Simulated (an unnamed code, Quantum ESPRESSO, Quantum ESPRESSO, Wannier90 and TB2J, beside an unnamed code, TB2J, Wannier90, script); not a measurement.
# TB2J couplings of MnS against the force theorem without a model

Aim: the exchange couplings of MnS from a Wannier model by TB2J, checked against a sum over the plane-wave states themselves.

Main program and level: Quantum ESPRESSO, Wannier90 and TB2J, beside the unnamed code; PBEsol, plane waves, collinear spins.

This account leaves out most program logs.

The database entry behind the starting cell differs from later determinations by our own check (an axis about 0.2 % short against later determinations), so it need not match the best structure at ambient conditions.

In doubt: couplings from runs with rigid moments are approximate, which would bear on exchange couplings and what follows from them.

**1. Set-up**

It takes space group Fm-3m (No. 225, cubic). Conventional cell: a = 5.209 Å, b = 5.209 Å, c = 5.209 Å, α = 90.00°, β = 90.00°, γ = 90.00°. Nearest to Mn lie 6 S at 2.60 Å. Nearest to S lie 6 Mn at 2.60 Å. Farther neighbours and most contacts between anions are not listed.

The cell is taken from the Crystallography Open Database. 

**2. The magnetic state**

Isotropic couplings come from the two spin channels of a collinear state, so this run has no spin–orbit coupling. It also sets the energy scale for the windows.

Starting order: signs +− on the magnetic atoms.

Contents of scf.in:

```
&control
  calculation = 'scf', prefix = 'w', outdir = './tmp', pseudo_dir = './pseudo'
/
&system
  ibrav = 0, nat = 4, ntyp = 3
  ecutwfc = 86
  occupations = 'smearing', smearing = 'fd', degauss = 0.003675
  nbnd = 31
  nspin = 2
  starting_magnetization(1) = 0.450
  starting_magnetization(2) = -0.450
/
&electrons
  conv_thr = 1e-09, mixing_beta = 0.4, mixing_mode = 'plain', electron_maxstep = 100
/
CELL_PARAMETERS angstrom
 0.00000000 2.60450000 2.60450000
 2.60450000 0.00000000 2.60450000
 5.20900000 5.20900000 0.00000000
ATOMIC_SPECIES
 Mn1 1.0 Mn.upf
 Mn2 1.0 Mn.upf
 S 1.0 S.upf
ATOMIC_POSITIONS crystal
 Mn1 0.00000000 0.00000000 0.00000000
 Mn2 0.00000000 0.00000000 0.50000000
 S 0.50000000 0.50000000 0.25000000
 S 0.50000000 0.50000000 0.75000000
K_POINTS automatic
 4 4 2 0 0 0
```

The run is started by

```bash
> OMP_NUM_THREADS=1 mpirun -n 2 pw.x -nk 2 -in scf.in > scf.out
```

On 2 MPI ranks of Arm Neoverse V2, shared host.

Read from the output:

```
Fermi energy           : 10.21 eV
magnetization          : 0 μB
absolute magnetization : 8.92 μB
```

Spin moment in the sphere by atom:

```csv
atom,spin moment in the sphere (μB)
Mn1,4.17
Mn2,-4.17
S3,0.00
S4,0.00
```

The run ends antiferromagnetic, in the typed pattern.

**3. Non-self-consistent run**

This interface needs every point of a uniform mesh, without symmetry, and many empty states for the outer window.

Contents of nscf.in:

```
&control
  calculation = 'nscf', prefix = 'w', outdir = './tmp', pseudo_dir = './pseudo', verbosity = 'low'
/
&system
  ibrav = 0, nat = 4, ntyp = 3
  ecutwfc = 86
  occupations = 'smearing', smearing = 'fd', degauss = 0.003675
  nbnd = 40
  nspin = 2
  starting_magnetization(1) = 0.450
  starting_magnetization(2) = -0.450
  nosym = .true., noinv = .true.
/
&electrons
  conv_thr = 1e-09, mixing_beta = 0.4, mixing_mode = 'plain', electron_maxstep = 100, diago_full_acc = .true.
/
CELL_PARAMETERS angstrom
 0.00000000 2.60450000 2.60450000
 2.60450000 0.00000000 2.60450000
 5.20900000 5.20900000 0.00000000
ATOMIC_SPECIES
 Mn1 1.0 Mn.upf
 Mn2 1.0 Mn.upf
 S 1.0 S.upf
ATOMIC_POSITIONS crystal
 Mn1 0.00000000 0.00000000 0.00000000
 Mn2 0.00000000 0.00000000 0.50000000
 S 0.50000000 0.50000000 0.25000000
 S 0.50000000 0.50000000 0.75000000
K_POINTS crystal
48
 0.0000000000 0.0000000000 0.0000000000 0.02083333
 0.0000000000 0.0000000000 0.3333333333 0.02083333
 0.0000000000 0.0000000000 0.6666666667 0.02083333
 ... (the rest of the uniform mesh)
```

The run is started by

```bash
> OMP_NUM_THREADS=1 mpirun -n 2 pw.x -nk 2 -in nscf.in > nscf.out
```

**4. The interface to Wannier90, spin up**

Overlaps and projections are written for Wannier90; the same call with spin_component = 'down' serves the other channel.

Contents of pw2wan.in:

```
&inputpp
  outdir = './tmp', prefix = 'w', seedname = 'w_up'
  write_mmn = .true., write_amn = .true., spin_component = 'up'
/
```

The run is started by

```bash
> OMP_NUM_THREADS=1 mpirun -n 2 pw2wannier90.x -in pw2wan.in > pw2wannier90_up.out
```

**5. Wannier90, spin up**

The subspace is chosen for smoothness across the zone with the frozen states kept; with no localisation steps the functions are the projections of the trial orbitals on that subspace.

Contents of w_up.win:

```
num_wann = 20
num_bands = 32
exclude_bands = 1-8
dis_win_max = 21.98
dis_froz_max = 12.21
dis_num_iter = 200
dis_conv_tol = 1e-7
dis_mix_ratio = 0.8
num_iter = 0
conv_tol = 1e-6
conv_window = 4
num_print_cycles = 50
guiding_centres = true
write_hr = true
write_xyz = true
begin projections
f=0.000000,0.000000,0.000000:s;d
f=0.000000,0.000000,0.500000:s;d
f=0.500000,0.500000,0.250000:s;p
f=0.500000,0.500000,0.750000:s;p
end projections
begin unit_cell_cart
ang
 0.00000000 2.60450000 2.60450000
 2.60450000 0.00000000 2.60450000
 5.20900000 5.20900000 0.00000000
end unit_cell_cart
begin atoms_frac
Mn 0.00000000 0.00000000 0.00000000
Mn 0.00000000 0.00000000 0.50000000
S 0.50000000 0.50000000 0.25000000
S 0.50000000 0.50000000 0.75000000
end atoms_frac
mp_grid = 4 4 3
begin kpoints
 0.0000000000 0.0000000000 0.0000000000
 0.0000000000 0.0000000000 0.3333333333
 0.0000000000 0.0000000000 0.6666666667
 ... (the rest of the uniform mesh)
end kpoints
```

The run is started by

```bash
> OMP_NUM_THREADS=1 mpirun -n 2 wannier90.x w_up > wannier90_up.out
```

This step gave:

- gauge-invariant spread: 20.99 Å²
- diagonal spread: 7.70e-4 Å²
- off-diagonal spread: 5.996 Å²
- total spread: 26.99 Å²

Interpolated by postw90 (geninterp) along a path through the zone, the model misses the run's bands near the Fermi energy by 26 meV r.m.s. (143 meV at most).

**6. Wannier90, spin down**

w_dn.win is the same file as w_up.win; the overlaps are those of the other spin channel.

The run is started by

```bash
> OMP_NUM_THREADS=1 mpirun -n 2 wannier90.x w_dn > wannier90_dn.out
```

This step gave:

```
gauge-invariant spread : 20.99 Å²
diagonal spread        : 7.70e-4 Å²
off-diagonal spread    : 5.996 Å²
total spread           : 26.99 Å²
```

Interpolated by postw90 (geninterp) along a path through the zone, the model misses the run's bands near the Fermi energy by 26 meV r.m.s. (143 meV at most).

**7. Couplings by TB2J, mesh 7×7×3**

TB2J builds Green's functions from the two spin models and rotates the on-site exchange splitting of each magnetic atom.

The run is started by

```bash
> OMP_NUM_THREADS=1 wann2J.py --posfile POSCAR --efermi 10.2073 --kmesh 7 7 3 --elements Mn --prefix_up w_up --prefix_down w_dn --emin -15.6 --nz 60 --rcut 8 --np 1 --output_path TB2J_results > tb2j.out
```

Hardware: 1 MPI rank.

exchange.out, its first lines:

```text
==========================================================================================
Information:
Exchange parameters generated by TB2J 0.9.22
 Input from collinear Wannier90 data.
 Tight binding data from ./.
 Prefix of wannier function files:w_up and w_dn.
Warning: Please check if the noise level of Wannier function Hamiltonian to make sure it is much smaller than the exchange values.

Wannier90 WS interpolation: global ndegen Wigner-Seitz weights (scheme 1).

==========================================================================================
Cell (Angstrom):
0.00000000  2.60450000  2.60450000
2.60450000  0.00000000  2.60450000
5.20900000  5.20900000  0.00000000

==========================================================================================
Atoms:
(Note: charge and magmoms only count the wannier functions.)
Atom number        x             y             z       w_charge  w_magmom
Mn1             0.00000000    0.00000000    0.00000000    6.1913    4.2264
Mn2             2.60450000    2.60450000    0.00000000    6.1287   -4.2540
S1              2.60450000    2.60450000    2.60450000    6.9260   -0.0124
S2              5.20900000    5.20900000    2.60450000    6.7473    0.0334
Total                                                    25.9934   -0.0066

==========================================================================================
Orbitals used in decomposition:
The name of the orbitals for the decomposition:
Mn1 : ['orb_1', 'orb_2', 'orb_3', 'orb_4', 'orb_5', 'orb_6']
Mn2 : ['orb_1', 'orb_2', 'orb_3', 'orb_4', 'orb_5', 'orb_6']

==========================================================================================
Exchange:
    i      j          R        J_iso(meV)          vector          distance(A)
----------------------------------------------------------------------------------------
   Mn1   Mn1   ( -1,   0,   0) -3.6984   ( 0.000, -2.604, -2.604)  3.683
J_iso: -3.6984
Combined J tensor (meV) [J = Jiso*I + DMI_antisymmetric + Jani_symmetric]:
[[-3.698  0.     0.   ]
 [ 0.    -3.698  0.   ]
 [ 0.     0.    -3.698]]
----------------------------------------------------------------------------------------
   Mn1   Mn2   ( -1,   0,   0) -2.6211   ( 2.604,  0.000, -2.604)  3.683
J_iso: -2.6211
Combined J tensor (meV) [J = Jiso*I + DMI_antisymmetric + Jani_symmetric]:
[[-2.621  0.     0.   ]
 [ 0.    -2.621  0.   ]
 [ 0.     0.    -2.621]]
----------------------------------------------------------------------------------------
   Mn2   Mn2   ( -1,   0,   0) -3.0765   ( 0.000, -2.604, -2.604)  3.683
J_iso: -3.0765
Combined J tensor (meV) [J = Jiso*I + DMI_antisymmetric + Jani_symmetric]:
[[-3.076  0.     0.   ]
 [ 0.    -3.076  0.   ]
 [ 0.     0.    -3.076]]
----------------------------------------------------------------------------------------
   Mn2   Mn1   ( -1,   0,   1) -1.4436   ( 2.604,  0.000, -2.604)  3.683
J_iso: -1.4436
Combined J tensor (meV) [J = Jiso*I + DMI_antisymmetric + Jani_symmetric]:
```

**8. Couplings by TB2J, mesh 9×9×5**

A finer mesh tests the convergence of the sums.

The run is started by

```bash
> OMP_NUM_THREADS=1 wann2J.py --posfile POSCAR --efermi 10.2073 --kmesh 9 9 5 --elements Mn --prefix_up w_up --prefix_down w_dn --emin -15.6 --nz 60 --rcut 8 --np 1 --output_path TB2J_results > tb2j.out
```

From the coarser to the finer mesh the mean of the nearest shell goes from -3.22 to -3.12 meV.

**9. The force theorem without a model**

The same theorem can be summed over the plane-wave states with the whole exchange field, which needs no model and serves as the reference.

Contents of input.yaml:

```yaml
crystal:
  lattice:
    - [0.0, 2.6045, 2.6045]
    - [2.6045, 0.0, 2.6045]
    - [5.209, 5.209, 0.0]
  atoms:
    - { symbol: Mn, position: [0.0, 0.0, 0.0], spin: 4.5 }
    - { symbol: Mn, position: [0.0, 0.0, 0.5], spin: -4.5 }
    - { symbol: S, position: [0.5, 0.5, 0.25] }
    - { symbol: S, position: [0.5, 0.5, 0.75] }
magnetization:
  spin_polarized: true
kpoints:
  mp_grid: { grid: [4, 4, 2] }
scf:
  occupations: { method: fermi_dirac, width: 0.1 }
  max_iter: 120
hamiltonian:
  xc: pbesol
output:
  eigenstates:
    nscf_kmesh: { grid: [10, 10, 5] }
    top_band: c63
    exchange_couplings: { magnetic: [{ species: Mn }], moments: rigid }
```

The run is started by

```bash
> dft run input.yaml --threads 2 --pin off --max-ram 5120MiB --backend cpu --events-out ev --progress --plain --runs-dir out
```

Elapsed: 23 s, on 2 threads; peak memory 0.63 GiB; 44 s of CPU time.

Both sets by shell (meV; means, or a range where the pairs of a shell differ clearly):

```csv
pair,distance (Å),pairs,TB2J,without a model
Mn-Mn,3.683,12,-3.77 to -2.24,-2.85
Mn-Mn opposed,3.683,12,-2.47 to -1.60,-2.62
Mn-Mn opposed,5.209,12,-5.83 to -2.57,-7.55
Mn-Mn,6.380,24,-0.117 to 0.0242,-0.133 to -0.102
Mn-Mn opposed,6.380,24,-0.118 to -0.0394,-0.242
```

**10. What came out**

- J of Mn-Mn opposed at 5.209 Å, TB2J (E = −Σ J e·e, ordered pairs): -5.83 to -2.57 meV
- J of Mn-Mn opposed at 5.209 Å, without a model: -7.55 meV
- r.m.s. difference over the listed pairs: 44 % of the reference

**Reading.** For the strongest shell of the reference, Mn-Mn opposed at 5.209 Å, TB2J gives -5.83 to -2.57 meV and the sum without a model -7.55 meV; over all listed pairs the two differ by 44 % of the reference (r.m.s.). Bonds that the symmetry of this state makes equal differ in TB2J by up to 56 % of its largest coupling, so the Wannier model or TB2J's handling of it breaks the symmetry, and the couplings can't be used. TB2J takes the on-site part of the exchange splitting and leaves out spin-dependent hoppings, so its couplings hang on the Wannier functions; known faults of TB2J with misplaced Wannier centres can add to a miss. The reference is free of that choice, but its convergence in the mesh wasn't tested. Potentials (norm-conserving and PAW), meshes and smearings (0.05 and 0.1 eV) differ too, and the largest site moments are 4.17 and 4.15 μB. Both rotate rigid moments at a frozen potential, which can miss size and sign. The typed state was kept; it was not shown to be the lowest, and a real sample may order otherwise.

[Logs and program files are shortened in this print: banners, set-up blocks, solver, clock and traceback lines can be left out without a mark of their own.]

[Logs are printed without paths, hosts, clocks, repeated set-up lines and the standing remarks that a program may print on its own settings, such as how far it seeks lower states.]

[Hosts, paths, dates, database ids (printed as entryN), source tags and the programs' standing remarks are cut or masked in the printed files.]

[Where a cell is said to come from a database of computed structures, the database is the Materials Project.]

[Lattice constants of own cells that a recipe calls measured were typed without a cited source.]

[This study's Quantum ESPRESSO runs used version 7.5.]
